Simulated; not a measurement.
# K4BeP2 (R-3m): K_i (4-fold void), q = 0

Aim: the structure, spin and electronic states of K_i (4-fold void) in K4BeP2 (R-3m) with charge 0. The model is a cell of 56 host atoms with 1 K put in.

Main program and level: unnamed code; plane-wave PAW DFT, PBEsol; relaxation and single points of a defect supercell.

This is a report of a sequence of runs, with most program output left out.

## (1) Set-up

The cell holds 57 atoms: 33 K, 8 Be and 16 P. Its edges and angles: a = 17.836 Å, b = 17.836 Å, c = 17.836 Å, α = 36.0°, β = 36.0°, γ = 36.0°. It derives from K4BeP2 (space group R-3m). Nearest the centre at fractional (0.220, 0.280, 0.250): K57 at 0.00 Å, K31 at 3.08 Å, K18 at 3.08 Å, K2 at 3.09 Å, K1 at 3.09 Å, K10 at 3.37 Å, K11 at 3.37 Å, P34 at 3.62 Å.

Coordinates:

```xyz
57
Lattice="5.5087 3.1805 16.6627 -5.5087 3.1805 16.6627 0.0000 -6.3609 16.6627" Properties=species:S:1:pos:R:3 pbc="T T T"
K     0.0000    0.0000   15.5678
K     0.0000    0.0000    9.4262
K     0.0000    0.0000   19.7791
K     0.0000    0.0000    5.2149
Be    0.0000    0.0000    0.0000
P     0.0000    0.0000   23.0056
P     0.0000    0.0000    1.9884
K     0.0000   -3.1805   23.8991
K     0.0000   -3.1805   17.7575
K     0.0000   -3.1805   28.1104
K     0.0000   -3.1805   13.5462
Be    0.0000   -3.1805    8.3313
P     0.0000   -3.1805   31.3369
P     0.0000   -3.1805   10.3197
K    -2.7544    1.5902   23.8991
K    -2.7544    1.5902   17.7575
K    -2.7544    1.5902   28.1104
K    -2.7544    1.5902   13.5462
Be   -2.7544    1.5902    8.3313
P    -2.7544    1.5902   31.3369
P    -2.7544    1.5902   10.3197
K    -2.7544   -1.5902   32.2304
K    -2.7544   -1.5902   26.0889
K    -2.7544   -1.5902   36.4417
K    -2.7544   -1.5902   21.8775
Be   -2.7544   -1.5902   16.6627
P    -2.7544   -1.5902   39.6683
P    -2.7544   -1.5902   18.6510
K     2.7544    1.5902   23.8991
K     2.7544    1.5902   17.7575
K     2.7544    1.5902   28.1104
K     2.7544    1.5902   13.5462
Be    2.7544    1.5902    8.3313
P     2.7544    1.5902   31.3369
P     2.7544    1.5902   10.3197
K     2.7544   -1.5902   32.2304
K     2.7544   -1.5902   26.0889
K     2.7544   -1.5902   36.4417
K     2.7544   -1.5902   21.8775
Be    2.7544   -1.5902   16.6627
P     2.7544   -1.5902   39.6683
P     2.7544   -1.5902   18.6510
K     0.0000    3.1805   32.2304
K     0.0000    3.1805   26.0889
K     0.0000    3.1805   36.4417
K     0.0000    3.1805   21.8775
Be    0.0000    3.1805   16.6627
P     0.0000    3.1805   39.6683
P     0.0000    3.1805   18.6510
K     0.0000    0.0000   40.5617
K     0.0000    0.0000   34.4202
K     0.0000    0.0000   44.7731
K     0.0000    0.0000   30.2089
Be    0.0000    0.0000   24.9940
P     0.0000    0.0000   47.9996
P     0.0000    0.0000   26.9823
K    -0.3346    0.0000   12.4970
```

Screening for the image-charge correction: ε∞ = (4.12, 4.12, 5.00), ε0 = (7.22, 7.22, 11.03), computed on the host (DFPT, PBEsol).

The cell's shortest repeat is 11.0 Å.

The run is spin-polarised, with the moment locked to 1 μB.

## (2) Relaxing the atoms, PBEsol

The atoms start from small random displacements, which break the site symmetry. Forces are taken at the zone centre alone. The electron count is odd, so at least one spin is unpaired; this run locks the moment at 1 μB.

File q0_M1.relax/input.yaml:

```yaml
crystal:
  lattice:
    - [2.75436286, 1.59023216, 8.3313251]
    - [-2.75436286, 1.59023216, 8.3313251]
    - [0.0, -3.18046426, 8.33132511]
  atoms:
    - { symbol: K, position: [0.62286091, 0.62286091, 0.62286091] }
    - { symbol: K, position: [0.37713909, 0.37713909, 0.37713909] }
    - { symbol: K, position: [0.79135407, 0.79135407, 0.79135407] }
    - { symbol: K, position: [0.20864593, 0.20864593, 0.20864593] }
    - { symbol: Be, position: [0.0, 0.0, 0.0] }
    - { symbol: P, position: [0.92044641, 0.92044641, 0.92044641] }
    - { symbol: P, position: [0.07955359, 0.07955359, 0.07955359] }
  supercell: [2, 2, 2]
  defects:
    - { interstitial: { symbol: K, position: [0.219634, 0.280366, 0.25] } }
basis:
  ecutwfc: 420
  xc_grid: 2
hamiltonian:
  xc: pbesol
kpoints:
  mp_grid: { grid: [1, 1, 1] }
magnetization:
  spin_polarized: true
  initial_magnetization: 1
  spin_locking: { lock_magnetization: hard }
scf:
  occupations: { method: fixed }
  max_iter: 60
output:
  forces: true
  charged_corrections: { epsilon: [4.12, 4.12, 5.0], static_epsilon: [7.22, 7.22, 11.03] }
relax:
  f_tol: 0.02
  max_steps: 80
  random_displacement: { seed: 6533 }
checkpoint:
  write: "../q0_M1.relax.run"
  compress: false
  write_wavefunctions: true
  write_every: 100000
```

On the command line:

```bash
$ dft run input.yaml --threads 4 --pin off --max-ram 6594MiB --backend cpu --events-out ev --progress --plain --runs-dir out
```

Wall time 85 s (4 threads of Arm Neoverse V2, shared host); peak memory 2.7 GiB; 5.6 min of CPU time.

The steps of the relaxation:

| step | energy less that of the first step (eV) | largest force component (eV/Å) |
| --- | --- | --- |
| 1 | 0.0000 | 1.9272 |
| 2 | -1.0327 | 0.9178 |
| 3 | -1.3226 | 0.3251 |
| 4 | -1.3647 | 0.0429 |
| 5 | -1.3672 | 0.0040 |

The atoms that moved most (Å, from the sites as typed, ahead of the random displacement, the mean shift of all atoms taken out):

| atom | dx | dy | dz | length |
| --- | --- | --- | --- | --- |
| K1 | -0.006 | -0.001 | 0.446 | 0.446 |
| K2 | -0.008 | 0.000 | -0.439 | 0.439 |
| K57 | 0.330 | 0.004 | 0.008 | 0.330 |
| K18 | -0.143 | 0.078 | 0.091 | 0.186 |
| K31 | -0.140 | -0.075 | -0.094 | 0.185 |
| K10 | -0.009 | 0.157 | -0.093 | 0.183 |
| K11 | -0.006 | -0.155 | 0.093 | 0.181 |
| K32 | 0.131 | 0.079 | 0.091 | 0.178 |

The largest force component ends at 0.0040 eV/Å, within the tolerance of 0.02 eV/Å. The energy fell by 1.37 eV, counted from the randomly displaced start.

Neighbours of K57 at the end:

| atom | distance (Å) |
| --- | --- |
| K1 | 3.509 |
| K2 | 3.518 |
| K32 | 3.523 |
| K18 | 3.524 |
| K10 | 3.526 |
| K11 | 3.527 |
| K17 | 3.527 |
| K31 | 3.530 |

## (3) Levels and charges at this geometry

This run also reports how far each state near the gap is spread, and the spin density at the nuclei.

File q0_M1.point/input.yaml:

```yaml
crystal:
  checkpoint: "../q0_M1.relax.run"
  host: checkpoint
basis:
  ecutwfc: 420
  xc_grid: 2
hamiltonian:
  xc: pbesol
kpoints:
  mp_grid: { grid: [1, 1, 1] }
magnetization:
  spin_polarized: true
  initial_magnetization: 1
  spin_locking: { lock_magnetization: hard }
scf:
  occupations: { method: fixed }
  max_iter: 60
output:
  forces: true
  eigenvalues: true
  charged_corrections:
    epsilon: [4.12, 4.12, 5.0]
    static_epsilon: [7.22, 7.22, 11.03]
    defect_position: [0.219634, 0.280366, 0.25]
  eigenstates: { localisation: true }
  populations: true
  efg: {}
checkpoint:
  read: "../q0_M1.relax.run"
  write: "../q0_M1.point.run"
  compress: false
  write_wavefunctions: false
  write_every: 100000
```

The job ended after 21 s (4 threads; peak memory 2.5 GiB; 82 s of CPU time).

States next to the filling edge at the first k-point, on the run's own zero (eigenstates.tsv). The participation number counts the atoms that a state is spread over, of 57; bands count from 0.

| spin | band | energy (eV) | occupation | participation | largest share on | share |
| --- | --- | --- | --- | --- | --- | --- |
| down | 190 | 3.568 | 1.00 | 15.1 | P7 | 0.14 |
| down | 191 | 3.568 | 1.00 | 15.1 | P7 | 0.14 |
| down | 192 | 3.589 | 1.00 | 20.5 | P6 | 0.10 |
| down | 193 | 3.589 | 1.00 | 20.5 | P6 | 0.10 |
| down | 194 | 3.608 | 1.00 | 19.5 | P34 | 0.07 |
| down | 195 | 3.624 | 1.00 | 19.2 | P14 | 0.07 |
| down | 196 | 4.757 | 0.00 | 50.9 | K51 | 0.03 |
| down | 197 | 5.502 | 0.00 | 39.0 | K57 | 0.06 |
| down | 198 | 5.570 | 0.00 | 42.7 | K9 | 0.03 |
| down | 199 | 5.570 | 0.00 | 42.7 | K16 | 0.04 |
| down | 200 | 5.620 | 0.00 | 45.1 | K50 | 0.04 |
| up | 191 | 3.564 | 1.00 | 15.1 | P7 | 0.14 |
| up | 192 | 3.583 | 1.00 | 20.5 | P6 | 0.10 |
| up | 193 | 3.583 | 1.00 | 20.5 | P6 | 0.10 |
| up | 194 | 3.602 | 1.00 | 19.6 | P34 | 0.07 |
| up | 195 | 3.620 | 1.00 | 19.2 | P14 | 0.07 |
| up | 196 | 4.654 | 1.00 | 50.6 | K51 | 0.03 |
| up | 197 | 5.395 | 0.00 | 37.8 | K57 | 0.06 |
| up | 198 | 5.459 | 0.00 | 41.8 | K9 | 0.03 |
| up | 199 | 5.459 | 0.00 | 41.8 | K16 | 0.04 |
| up | 200 | 5.543 | 0.00 | 44.8 | K50 | 0.05 |
| up | 201 | 5.768 | 0.00 | 32.0 | K51 | 0.09 |

Under PBEsol at the zone centre alone, the highest filled state is spin up, spread over 51 of 57 atoms, and the lowest empty one, 0.10 eV above it, is spin down, spread over 51 of 57 atoms.

Valence electrons by atom (Löwdin), nearest atoms first, with the excess over far atoms of the same element, which can also hold differences between inequivalent host sites (the log counts sites from 0):

| atom | distance from the centre (Å) | electrons | excess |
| --- | --- | --- | --- |
| K57 | 0.33 | 8.299 | -0.063 |
| K18 | 3.26 | 8.358 | -0.004 |
| K31 | 3.27 | 8.358 | -0.004 |
| P34 | 3.48 | 6.574 | -0.007 |
| P21 | 3.48 | 6.574 | -0.007 |
| K1 | 3.53 | 8.378 | 0.016 |
| K2 | 3.53 | 8.378 | 0.016 |
| K10 | 3.54 | 8.358 | -0.004 |

The atoms' spheres hold 0.24 of the 1 μB, none over 0.01 μB.

Contact couplings A = (2/3) μ0 ge μB gN μN ρs / (2S h), for each element's most abundant magnetic isotope:

| atom | isotope | distance from the centre (Å) | contact spin density (e/Å³) | A (MHz) |
| --- | --- | --- | --- | --- |
| P49 | 31P | 6.84 | 0.667 | 179.0 |
| P28 | 31P | 6.72 | 0.667 | 179.0 |
| P42 | 31P | 6.98 | 0.667 | 178.9 |
| P48 | 31P | 6.86 | 0.666 | 178.7 |
| P27 | 31P | 6.98 | 0.666 | 178.7 |
| P41 | 31P | 6.72 | 0.666 | 178.7 |
| P6 | 31P | 8.73 | 0.620 | 166.3 |
| P7 | 31P | 8.72 | 0.620 | 166.3 |
| P20 | 31P | 3.94 | 0.619 | 166.1 |
| P21 | 31P | 3.48 | 0.618 | 166.0 |

## (4) A variation

The first relaxation is repeated from another random start, with a change in its input.

File q0_M1.try1/input.yaml:

```yaml
crystal:
  lattice:
    - [2.75436286, 1.59023216, 8.3313251]
    - [-2.75436286, 1.59023216, 8.3313251]
    - [0.0, -3.18046426, 8.33132511]
  atoms:
    - { symbol: K, position: [0.62286091, 0.62286091, 0.62286091] }
    - { symbol: K, position: [0.37713909, 0.37713909, 0.37713909] }
    - { symbol: K, position: [0.79135407, 0.79135407, 0.79135407] }
    - { symbol: K, position: [0.20864593, 0.20864593, 0.20864593] }
    - { symbol: Be, position: [0.0, 0.0, 0.0] }
    - { symbol: P, position: [0.92044641, 0.92044641, 0.92044641] }
    - { symbol: P, position: [0.07955359, 0.07955359, 0.07955359] }
  supercell: [2, 2, 2]
  defects:
    - { interstitial: { symbol: K, position: [0.219634, 0.280366, 0.25] } }
basis:
  ecutwfc: 420
  xc_grid: 2
hamiltonian:
  xc: pbesol
kpoints:
  mp_grid: { grid: [1, 1, 1] }
magnetization:
  spin_polarized: true
  initial_magnetization: 1
scf:
  occupations: { method: fermi_dirac, width: 0.01 }
  max_iter: 60
output:
  forces: true
  charged_corrections:
    epsilon: [4.12, 4.12, 5.0]
    static_epsilon: [7.22, 7.22, 11.03]
    defect_position: [0.219634, 0.280366, 0.25]
relax:
  f_tol: 0.02
  max_steps: 40
  random_displacement: { seed: 6633 }
```

It took 2.3 min on 4 threads; peak memory 2.6 GiB.

The change under test: free moment. Keys that steer the run, such as step limits, occupations and the start, can differ too, as the input shows.

The steps of the relaxation:

| step | energy less that of the first step (eV) | largest force component (eV/Å) |
| --- | --- | --- |
| 1 | 0.0000 | 2.5071 |
| 2 | -1.1144 | 1.1720 |
| 3 | -1.4569 | 0.1394 |
| 4 | -1.4861 | 0.0173 |
| 5 | -1.4861 | 0.0173 |
| 6 | -1.4873 | 0.0120 |

The atoms that moved most (Å, from the sites as typed, ahead of the random displacement, the mean shift of all atoms taken out):

| atom | dx | dy | dz | length |
| --- | --- | --- | --- | --- |
| K1 | -0.003 | 0.001 | 0.449 | 0.449 |
| K2 | -0.007 | -0.001 | -0.446 | 0.446 |
| K57 | 0.294 | -0.006 | 0.003 | 0.294 |
| K31 | -0.151 | -0.086 | -0.096 | 0.198 |
| K18 | -0.149 | 0.081 | 0.098 | 0.196 |
| K11 | -0.007 | -0.158 | 0.096 | 0.185 |
| K10 | -0.008 | 0.150 | -0.096 | 0.178 |
| K17 | 0.116 | -0.075 | -0.094 | 0.167 |

With the change (free moment) the relaxation ends 0.000 eV above the first, level with it.

From the caveats of place-levels on the PBEsol run of this state at the zone centre alone, each cut to its opening words:

- charge 0 (1 μB): its only k-point is the zone centre, where a defect's energies can be off by tenths of an eV or more
- charge 0 (1 μB): its displacements don't fall off away from the defect: farther atoms stand 0.093 Å off the host's places

The relaxation ends 26 meV an atom lower than the displaced start, with a largest force component of 0.012 eV/Å.

## (5) Outcome

```json
{"charge": "0", "total moment": "1.00 μB, locked in the input", "energy gained in the first finished relaxation of this state as set up": "1.37 eV, from the start as set up", "largest displacement from the places given at the start": "0.45 Å", "neighbours of K57": "K 3.51, K 3.52, K 3.52, K 3.52, K 3.53, K 3.53, K 3.53, K 3.53 Å", "highest filled state at the first k-point": "spin up, spread over 51 of 57 atoms", "lowest empty state at the first k-point": "0.10 eV above it, spin down, spread over 51 of 57 atoms"}
```

At charge 0 the cell relaxes by 1.37 eV from its start (a figure that depends in part on that start) in its first finished relaxation; after the last one (PBEsol) atoms stand up to 0.45 Å from the places given at the start; at the first k-point the highest filled state is spread over 51 of 57 atoms and the lowest empty one lies 0.10 eV above it. place-levels (PBEsol) holds charge 0 at 1 μB, and puts (+1/0) at 0.98 eV and (0/−1) at 1.20 eV (with band filling) above the valence top, with a gap of 1.14 eV. The energy fell by 1.367 eV from the randomly displaced start; against the sites as typed, K1 ends farthest off, by 0.45 Å, once the mean shift is taken out. Under PBEsol the spin or a carrier reads as spread out; as far as it is, those hyperfine couplings shrink as the cell grows and aren't those of a centre alone. With the change (free moment) the relaxation ends 0.000 eV above the first, level with it. Limits: sampling at the zone centre alone can move energies of charged and open-shell states by tenths of an eV or more in cells of this size; PBEsol makes the gap too small and tends to spread out bound carriers.

[Logs are printed without paths, hosts, clocks, repeated set-up lines and the standing remarks that a program may print on its own settings, such as how far it seeks lower states.]

[Hosts, paths, dates, database ids (printed as entryN), source tags and the programs' standing remarks are cut or masked in the printed files.]

[A defect's name tells the site on which it was built; relaxed atoms can leave that site.]

[For some hosts the program warned that the k-mesh of the response run may be too coarse for force constants and the static dielectric constant; such warnings are not shown here.]
